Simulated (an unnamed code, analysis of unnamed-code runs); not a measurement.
## Charge state −1 of V_K in K2TiF6 (P-3m1)

Aim: the structure, spin and electronic states of V_K in K2TiF6 (P-3m1) with charge −1. The model is a cell of 54 host atoms with 1 K taken out.

Method: plane-wave PAW DFT, r2SCAN; relaxation and single points of a defect supercell at fixed charge in a uniform background, in the unnamed code.

### 1. The starting structure

The cell holds 53 atoms: 11 K, 6 Ti and 36 F. Its edges and angles: a = 9.874 Å, b = 9.874 Å, c = 9.207 Å, α = 90.0°, β = 90.0°, γ = 120.0°. It derives from K2TiF6 (space group P-3m1). Nearest the centre at fractional (0.667, 0.667, 0.650): F44 at 2.79 Å, F37 at 2.79 Å, F41 at 2.79 Å, F50 at 2.87 Å, F51 at 2.87 Å, F46 at 2.87 Å, F47 at 2.87 Å, F49 at 2.87 Å. The cell carries charge −1.

Screening for the image-charge correction: ε∞ = (2.35, 2.35, 2.30), ε0 = (9.46, 9.46, 10.69), from a response run on this crystal (DFPT, PBEsol) at that run's own cell.

The cell's shortest repeat is 9.2 Å.

### 2. Geometry, r2SCAN

Random displacements of about 0.05 Å break the site symmetry at the start, so that the relaxation can reach a distorted minimum if there is one. Forces are taken at the zone centre alone. The cell holds 1 electron more than the neutral one, with a uniform background that keeps it neutral on the whole.

File qm1.relax_smeared/input.yaml:

```yaml
crystal:
  lattice:
    - [8.55128666, 4.93708766, 0.0]
    - [-8.55128666, 4.93708766, 0.0]
    - [0.0, 0.0, 9.20668918]
  atoms:
    - { symbol: K, position: [0.0, 0.66666667, 0.35013632] }
    - { symbol: K, position: [0.33333333, 0.33333333, 0.35013632] }
    - { symbol: K, position: [0.66666667, 0.0, 0.35013632] }
    - { symbol: K, position: [0.0, 0.33333333, 0.14986368] }
    - { symbol: K, position: [0.33333333, 0.0, 0.14986368] }
    - { symbol: K, position: [0.66666667, 0.66666667, 0.14986368] }
    - { symbol: Ti, position: [0.0, 0.0, 0.0] }
    - { symbol: Ti, position: [0.33333333, 0.66666667, 0.0] }
    - { symbol: Ti, position: [0.66666667, 0.33333333, 0.0] }
    - { symbol: F, position: [0.15759185, 0.0, 0.38673714] }
    - { symbol: F, position: [0.49092518, 0.66666667, 0.38673714] }
    - { symbol: F, position: [0.82425852, 0.33333333, 0.38673714] }
    - { symbol: F, position: [0.0, 0.15759185, 0.38673714] }
    - { symbol: F, position: [0.33333333, 0.82425852, 0.38673714] }
    - { symbol: F, position: [0.66666667, 0.49092518, 0.38673714] }
    - { symbol: F, position: [0.17574148, 0.50907482, 0.38673714] }
    - { symbol: F, position: [0.50907482, 0.17574148, 0.38673714] }
    - { symbol: F, position: [0.84240815, 0.84240815, 0.38673714] }
    - { symbol: F, position: [0.15759185, 0.15759185, 0.11326286] }
    - { symbol: F, position: [0.49092518, 0.82425852, 0.11326286] }
    - { symbol: F, position: [0.82425852, 0.49092518, 0.11326286] }
    - { symbol: F, position: [0.17574148, 0.66666667, 0.11326286] }
    - { symbol: F, position: [0.50907482, 0.33333333, 0.11326286] }
    - { symbol: F, position: [0.84240815, 0.0, 0.11326286] }
    - { symbol: F, position: [0.0, 0.84240815, 0.11326286] }
    - { symbol: F, position: [0.33333333, 0.50907482, 0.11326286] }
    - { symbol: F, position: [0.66666667, 0.17574148, 0.11326286] }
    - { symbol: K, position: [0.0, 0.66666667, 0.85013632] }
    - { symbol: K, position: [0.33333333, 0.33333333, 0.85013632] }
    - { symbol: K, position: [0.66666667, 0.0, 0.85013632] }
    - { symbol: K, position: [0.0, 0.33333333, 0.64986368] }
    - { symbol: K, position: [0.33333333, 0.0, 0.64986368] }
    - { symbol: Ti, position: [0.0, 0.0, 0.5] }
    - { symbol: Ti, position: [0.33333333, 0.66666667, 0.5] }
    - { symbol: Ti, position: [0.66666667, 0.33333333, 0.5] }
    - { symbol: F, position: [0.15759185, 0.0, 0.88673714] }
    - { symbol: F, position: [0.49092518, 0.66666667, 0.88673714] }
    - { symbol: F, position: [0.82425852, 0.33333333, 0.88673714] }
    - { symbol: F, position: [0.0, 0.15759185, 0.88673714] }
    - { symbol: F, position: [0.33333333, 0.82425852, 0.88673714] }
    - { symbol: F, position: [0.66666667, 0.49092518, 0.88673714] }
    - { symbol: F, position: [0.17574148, 0.50907482, 0.88673714] }
    - { symbol: F, position: [0.50907482, 0.17574148, 0.88673714] }
    - { symbol: F, position: [0.84240815, 0.84240815, 0.88673714] }
    - { symbol: F, position: [0.15759185, 0.15759185, 0.61326286] }
    - { symbol: F, position: [0.49092518, 0.82425852, 0.61326286] }
    - { symbol: F, position: [0.82425852, 0.49092518, 0.61326286] }
    - { symbol: F, position: [0.17574148, 0.66666667, 0.61326286] }
    - { symbol: F, position: [0.50907482, 0.33333333, 0.61326286] }
    - { symbol: F, position: [0.84240815, 0.0, 0.61326286] }
    - { symbol: F, position: [0.0, 0.84240815, 0.61326286] }
    - { symbol: F, position: [0.33333333, 0.50907482, 0.61326286] }
    - { symbol: F, position: [0.66666667, 0.17574148, 0.61326286] }
  host:
    repeats: [1, 1, 2]
    atoms:
      - { symbol: K, position: [0.0, 0.66666667, 0.70027265] }
      - { symbol: K, position: [0.33333333, 0.33333333, 0.70027265] }
      # ... 25 more atoms of the perfect host
total_charge: -1
basis:
  ecutwfc: 500
  xc_grid: 2
hamiltonian:
  xc: r2scan
kpoints:
  mp_grid: { grid: [1, 1, 1] }
scf:
  occupations: { method: fermi_dirac, width: 0.01 }
  max_iter: 100
output:
  forces: true
  charged_corrections:
    epsilon: [2.35, 2.35, 2.3]
    static_epsilon: [9.46, 9.46, 10.69]
    defect_position: [0.666667, 0.666667, 0.649864]
relax:
  f_tol: 0.01
  max_steps: 80
  random_displacement: { amplitude: 0.05, seed: 8944 }
checkpoint:
  write: "../qm1.relax_smeared.run"
  compress: false
  write_wavefunctions: true
  write_every: 100000
```

On the command line:

```bash
dft run input.yaml --threads 4 --pin off --max-ram 7536MiB --backend cpu --events-out ev --progress --plain --runs-dir out
```

Numbers of over 12 decimals in the logs are rounded to 6 here.

The log of the run:

```text
[... repeated set-up lines and file paths are left out, and long positions are rounded to six places ...]
Engine: dft, aarch64-unknown-linux-gnu
Pseudopotentials: kind: paw
Pseudopotential: K, paw, valence charge 9, recommended cutoff 500 eV (meta_gga), K.paw
Pseudopotential: Ti, paw, valence charge 12, recommended cutoff 500 eV (meta_gga), Ti.paw
Pseudopotential: F, paw, valence charge 7, recommended cutoff 500 eV (meta_gga), F.paw
Functional definition: r2SCAN
  parameter k0 = 0.174
  parameter k1 = 0.065
  parameter a1 = 4.9479
  exchange = r2scan_x(k0 = k0, k1 = k1, a1 = a1)
  correlation = r2scan_c
Crystal: 53 atoms, lattice volume = 777.384 Å³
Basis set: ecut = 500 eV, 19725 PW (Γ), exchange–correlation on 150×150×144 points (8 copies of the dense FFT grid, shifted against one another)
Bands: 265, of which v1, the nominal top of the filled ones, is band 212 counted from 1 (211 counted from 0)
Symmetry: 1 space group operations
k-points: 1
Non-local potential: K, projectors of the file, l = 0: 3, l = 1: 2, l = 2: 2
Non-local potential: Ti, projectors of the file, l = 0: 3, l = 1: 2, l = 2: 3, l = 3: 1
Non-local potential: F, projectors of the file, l = 0: 2, l = 1: 2, l = 2: 1
PAW form: soft (Blöchl's): semilocal exchange-correlation on the pseudo side does not see the compensation charge
PAW frozen core: K, regenerated for the run's functional (the file was generated under x = pbe(κ = 0.804, μ = 0.219515), c = pbe(β = 0.066725))
PAW frozen core: Ti, regenerated for the run's functional (the file was generated under x = pbe(κ = 0.804, μ = 0.219515), c = pbe(β = 0.066725))
PAW frozen core: F, regenerated for the run's functional (the file was generated under x = pbe(κ = 0.804, μ = 0.219515), c = pbe(β = 0.066725))
PAW one-centre angular grid: K, 302 points (default); XC on 160 Gauss nodes
PAW one-centre angular grid: Ti, 590 points (default); XC on 160 Gauss nodes
PAW one-centre angular grid: F, 302 points (default); XC on 160 Gauss nodes
Initial density: superposition of atomic densities (neutral atoms scaled as one to the charged cell's electrons: chi_scale 0, normalization atom), corrected by the library's trained network
Initial wavefunctions: pseudopotential atomic-orbital guess
Functional: x = r2scan, c = r2scan; τ floored in thin density (d = 2e-4 eV/Å³)
SCF iter   1: F=—  HF=-61221.536007 eV  |F-HF|=—  |Δ(HF+E_count)|=         —  Δρ=1.63e-2  dr2=2.96e0  dr2_τ=1.48e0  ethr=1.77e-3  ⟨swp⟩=6.0  Hψ=1107  notcnv=0  defer=13
preconditioner: auto → Resta (q_TF=auto, 2.466 Å⁻¹)  ε∞=3.3  [insulator: Δε(μ)=5.756 eV  Ē_g=17.081 eV  σ=0.010 eV  W_gap=1.00  n_scr=198 (ndim 8)  ℏωp=25.8 eV  f_vac=0.098  D(μ)=0.00/eV (n_scr^D=0)  ε∞_Penn≈3.3]
SCF iter   2: F=—  HF=-61221.774391 eV  |F-HF|=—  |Δ(HF+E_count)|=   2.38e-1  Δρ=8.78e-3  dr2=2.99e-1  dr2_τ=1.02e-1  ethr=6.97e-4  ⟨swp⟩=3.0  Hψ=552  notcnv=0  defer=35
SCF iter   3: F=—  HF=-61221.726835 eV  |F-HF|=—  |Δ(HF+E_count)|=   4.76e-2  Δρ=2.50e-3  dr2=3.69e-2  dr2_τ=3.91e-3  ethr=7.05e-5  ⟨swp⟩=3.0  Hψ=412  notcnv=0  defer=35
SCF iter   4: F=—  HF=-61221.720506 eV  |F-HF|=—  |Δ(HF+E_count)|=   6.33e-3  Δρ=8.73e-4  dr2=3.60e-3  dr2_τ=5.42e-4  ethr=8.69e-6  ⟨swp⟩=3.0  Hψ=454  notcnv=0  defer=35
SCF iter   5: F=—  HF=-61221.720364 eV  |F-HF|=—  |Δ(HF+E_count)|=   1.41e-4  Δρ=3.05e-4  dr2=6.46e-4  dr2_τ=6.01e-5  ethr=8.49e-7  ⟨swp⟩=2.0  Hψ=394  notcnv=0  defer=35
SCF iter   6: F=—  HF=-61221.722034 eV  |F-HF|=—  |Δ(HF+E_count)|=   1.67e-3  Δρ=1.37e-4  dr2=1.48e-4  dr2_τ=1.42e-5  ethr=1.52e-7  ⟨swp⟩=2.0  Hψ=487  notcnv=0  defer=35
SCF iter   7: F=—  HF=-61221.722045 eV  |F-HF|=—  |Δ(HF+E_count)|=   1.16e-5  Δρ=5.19e-5  dr2=1.93e-5  dr2_τ=1.80e-6  ethr=3.50e-8  ⟨swp⟩=2.0  Hψ=448  notcnv=0  defer=35
SCF iter   8: F=—  HF=-61221.722051 eV  |F-HF|=—  |Δ(HF+E_count)|=   5.43e-6  Δρ=2.14e-5  dr2=3.74e-6  dr2_τ=3.66e-7  ethr=4.54e-9  ⟨swp⟩=2.0  Hψ=427  notcnv=0  defer=35
SCF iter   9: F=-61221.722054 eV  HF=-61221.722054 eV  |F-HF|=6.65e-7  |Δ(HF+E_count)|=   2.90e-6  Δρ=5.01e-6  dr2=3.83e-7  dr2_τ=1.35e-8  ethr=5.90e-10  ⟨swp⟩=4.0  Hψ=720  notcnv=0
SCF 1 converged in 9 iterations: F = -61221.722054 eV  dr2 = 3.83e-7
  greatest PAW one-centre occupation: 1.000 electrons in one spin orbital (limit 2), on the Ti atom at site 7 (counted from 0), in its partial waves of l = 0
relax step   1: F+E_penalty+E_count = -61221.72205441 eV  Δ(F+E_penalty+E_count) = +0.000e0 eV  max|allowed force component| = 2.027e0 eV/Å  Δτ_max = 0.0000 Å  (9 SCF iters, dr2 threshold 2.50e-6 eV, accepted)
[... the SCF cycles and remarks between the steps are left out from here to the last step ...]
relax step   2: F+E_penalty+E_count = -61222.38216553 eV  Δ(F+E_penalty+E_count) = -6.601e-1 eV  max|allowed force component| = 8.288e-1 eV/Å  Δτ_max = 0.1993 Å  (7 SCF iters, dr2 threshold 1.00e-4 eV, accepted)
relax step   3: F+E_penalty+E_count = -61222.51390108 eV  Δ(F+E_penalty+E_count) = -1.317e-1 eV  max|allowed force component| = 7.630e-2 eV/Å  Δτ_max = 0.0802 Å  (7 SCF iters, dr2 threshold 4.29e-5 eV, accepted)
relax step   4: F+E_penalty+E_count = -61222.51672968 eV  Δ(F+E_penalty+E_count) = -2.829e-3 eV  max|allowed force component| = 6.656e-2 eV/Å  Δτ_max = 0.0166 Å  (7 SCF iters, dr2 threshold 3.64e-7 eV, accepted)
relax step   5: F+E_penalty+E_count = -61222.51742929 eV  Δ(F+E_penalty+E_count) = -6.996e-4 eV  max|allowed force component| = 2.838e-3 eV/Å  Δτ_max = 0.0067 Å  (7 SCF iters, dr2 threshold 2.77e-7 eV, accepted)
iter 1 solved again at ethr=8.21e-12 eV; its pass at ethr=3.10e-3 eV (dr2=3.48e-8 eV) is discarded
SCF iter   1: F=—  HF=-61222.517429 eV  |F-HF|=—  |Δ(HF+E_count)|=         —  Δρ=2.73e-6  dr2=3.49e-8  dr2_τ=4.56e-9  ethr=8.21e-12  ⟨swp⟩=1.0  Hψ=736  notcnv=0  defer=35
SCF iter   2: F=-61222.517429 eV  HF=-61222.517429 eV  |F-HF|=1.31e-8  |Δ(HF+E_count)|=   1.52e-8  Δρ=1.53e-6  dr2=1.32e-8  dr2_τ=1.58e-9  ethr=8.21e-12  ⟨swp⟩=3.0  Hψ=599  notcnv=0
SCF 6 converged in 2 iterations: F = -61222.517429 eV  dr2 = 1.32e-8
relax step   6: F+E_penalty+E_count = -61222.51742929 eV  Δ(F+E_penalty+E_count) = -4.969e-9 eV  max|allowed force component| = 2.794e-3 eV/Å  Δτ_max = 0.0000 Å  (2 SCF iters, accepted)
NSCF: frozen V_eff on 1 k-points
the band table was solved once a step of the walk had ended and its energy, with any forces and stress, was formed, with the checks that follow a solve (1043 applications of the Hamiltonian). They found nothing against the state; [...]
iter 1 solved again at ethr=3.13e-12 eV; its pass at ethr=3.10e-3 eV (dr2=1.33e-8 eV) is discarded
SCF iter   1: F=—  HF=-61222.517429 eV  |F-HF|=—  |Δ(HF+E_count)|=         —  Δρ=1.53e-6  dr2=1.32e-8  dr2_τ=1.58e-9  ethr=3.13e-12  ⟨swp⟩=2.0  Hψ=941  notcnv=0
SCF iter   2: F=-61222.517429 eV  HF=-61222.517429 eV  |F-HF|=6.72e-9  |Δ(HF+E_count)|=   7.40e-9  Δρ=9.05e-7  dr2=6.16e-9  dr2_τ=5.19e-10  ethr=3.11e-12  ⟨swp⟩=2.0  Hψ=481  notcnv=0
SCF 7 converged in 2 iterations: F = -61222.517429 eV  dr2 = 6.16e-9
NSCF: frozen V_eff on 1 k-points
the band table was solved once a step of the walk had ended and its energy, with any forces and stress, was formed, with the checks that follow a solve (813 applications of the Hamiltonian). They found nothing against the state; [...]
SCF converged after 2 iterations
Free energy (F): -61222.517429 eV
Harris-Foulkes:  -61222.517429 eV  (|F-HF|=6.72e-9)
Internal energy: -61222.517429 eV  (E = F + TS)
E sigma→0 (E₀):  -61222.517429 eV
Fermi energy:    3.564694 eV
--- Per-component energies (eV) ---
  E_band       = -4466.318464
  E_kinetic    = 11934.660765
  E_local      = -37181.712691  (includes V_loc(G=0)·N_el)
  E_nonlocal   = 2756.201513
  E_hartree    = 14209.278995
  E_xc         = -4910.130454
  E_vxc        = -7071.647740  (∫ρ·V_xc dr)
  E_paw        = -22290.485422  (= ΣΔE_a)
  E_vpaw       = -3813.734794  (= ΣTr[D̂ρ^β])
  E_aug_tail   = 0.036793  (compensation charges beyond the density's cutoff)
  E_vtau       = 491.318575  (kinetic-family band-sum trace: ∫τ·v_τ [+ j·A + Jᵃ·Aᵃ] dr)
  E_ewald      = -25735.558054
  E_core_change = -4.808874  (= ΣΔE_core)
  E_smearing   = -0.000000  (= −TS)
  E_closure    = 0.000000  (closes the sum)
  E_deformation_potential = -12.841126  (in the stress; not in F)
  Σ components = -61222.517429   (vs F -61222.517429, Δ=0.00e0)
--- Forces (eV/Å), atoms counted from 1 ---
  atom   1  K     -0.00064910    -0.00042220    -0.00000914
  atom   2  K     -0.00038631     0.00041831     0.00009703
  [... 12 atoms left out ...]
  atom  15  F     -0.00023042    -0.00004576    -0.00030087
  [... 21 atoms left out ...]
  atom  37  F      0.00076123     0.00046521    -0.00091816
  [... 3 atoms left out ...]
  atom  41  F     -0.00139230     0.00082446    -0.00090535
  [... 2 atoms left out ...]
  atom  44  F      0.00000389    -0.00140836    -0.00104439
  [... 1 atom left out ...]
  atom  46  F      0.00013575     0.00069491    -0.00031431
  atom  47  F     -0.00032116     0.00024834    -0.00084775
  [... 1 atom left out ...]
  atom  49  F     -0.00070896    -0.00042847    -0.00113149
  atom  50  F     -0.00087299    -0.00031134    -0.00050995
  atom  51  F      0.00022804    -0.00043741    -0.00087699
  atom  52  F      0.00020062    -0.00038447    -0.00036871
  [... 1 atom left out ...]
  max |Σ_I F_I| component: 1.17e-3 eV/Å
--- Charged-cell corrections in eV (Makov–Payne, q = -1.000 e, ε = [9.460, 9.460, 10.690]) ---
  F (periodic)     = -61222.517429  (uncorrected; the corrections below are reported, never added to it)
  E_corr1          = +0.227093  (monopole, q²α_M/2ε̄L, of the cell on which ε is isotropic)
  F Makov-Payne    = -61222.290336  (F + E_corr1; no measured alignment; for a localised charge, not one spread in a band: unchecked)
  no potential alignment in this run, which stands beside a crystal: run the host's input off dft write-host-input, and read the two finished runs by dft place-levels (neither reads a slab, a wire or a sheet, whose cell leaves a vacuum)
--- Band table (eV) ---
  k-point 0: bands = ["-56.5141", "-56.5140", "-56.5140", "-56.4497", [... 257 left out ...] "13.2215", "13.2216", "13.2640", "13.4160"]
--- Relaxed structure (6 steps of the walk, 6 accepted, 0 SCFs on fresh bases) ---
  F+E_penalty+E_count = -61222.51742929 eV   max|allowed force component| = 2.794e-3 eV/Å
  atoms:
    - { symbol: K, position: [-0.002589, 0.666725, 0.355161] }
    - { symbol: K, position: [0.336142, 0.336066, 0.355170] }
    [... 12 atoms left out ...]
    - { symbol: F, position: [0.666754, 0.484295, 0.380754] }
    [... 21 atoms left out ...]
    - { symbol: F, position: [0.486262, 0.666712, 0.892274] }
    [... 3 atoms left out ...]
    - { symbol: F, position: [0.666750, 0.486105, 0.892234] }
    [... 2 atoms left out ...]
    - { symbol: F, position: [0.847340, 0.847270, 0.892280] }
    [... 1 atom left out ...]
    - { symbol: F, position: [0.484947, 0.828678, 0.610085] }
    - { symbol: F, position: [0.828760, 0.484870, 0.610220] }
    [... 1 atom left out ...]
    - { symbol: F, position: [0.504881, 0.322927, 0.610298] }
    - { symbol: F, position: [0.848637, 0.010498, 0.610206] }
    - { symbol: F, position: [0.010596, 0.848587, 0.610171] }
    - { symbol: F, position: [0.323016, 0.504778, 0.610077] }
    [... 1 atom left out ...]
```

The job ended after 61 s (4 threads of Arm Neoverse V1, shared host; peak memory 1.5 GiB).

The steps of the relaxation:

```
step  energy less that of the first step (eV)  largest force component (eV/Å)
   1                                   0.0000                          2.0268
   2                                  -0.6601                          0.8288
   3                                  -0.7918                          0.0763
   4                                  -0.7947                          0.0666
   5                                  -0.7954                          0.0028
   6                                  -0.7954                          0.0028
```

The atoms that moved most (Å, from the sites as typed, ahead of the random displacement):

```
atom      dx      dy      dz  length
 K30   0.139  -0.081  -0.108   0.194
 K28  -0.139  -0.080  -0.108   0.194
 K29   0.000   0.161  -0.108   0.194
 F51   0.037   0.082  -0.027   0.094
 F47   0.090  -0.008  -0.027   0.094
 F46  -0.089  -0.008  -0.028   0.094
 F52  -0.052  -0.073  -0.028   0.094
 F50  -0.037   0.082  -0.027   0.094
```

The largest force component ends at 0.0028 eV/Å, within the tolerance of 0.01 eV/Å. The energy fell by 0.80 eV, counted from the randomly displaced start.

Neighbours of the ideal centre at the end:

```
atom  distance (Å)
 F37         2.856
 F41         2.856
 F44         2.857
 F52         2.963
 F49         2.964
 F46         2.964
 F50         2.964
 F47         2.965
 F51         2.965
```

(Part 1 of 2 ends here.)

[Logs are printed without paths, hosts, clocks, repeated set-up lines and the standing remarks that a program may print on its own settings, such as how far it seeks lower states.]

[Hosts, paths, dates, database ids (printed as entryN), source tags and the programs' standing remarks are cut or masked in the printed files.]

[A defect's name tells the site on which it was built; relaxed atoms can leave that site.]

[For some hosts the program warned that the k-mesh of the response run may be too coarse for force constants and the static dielectric constant; such warnings are not shown here.]
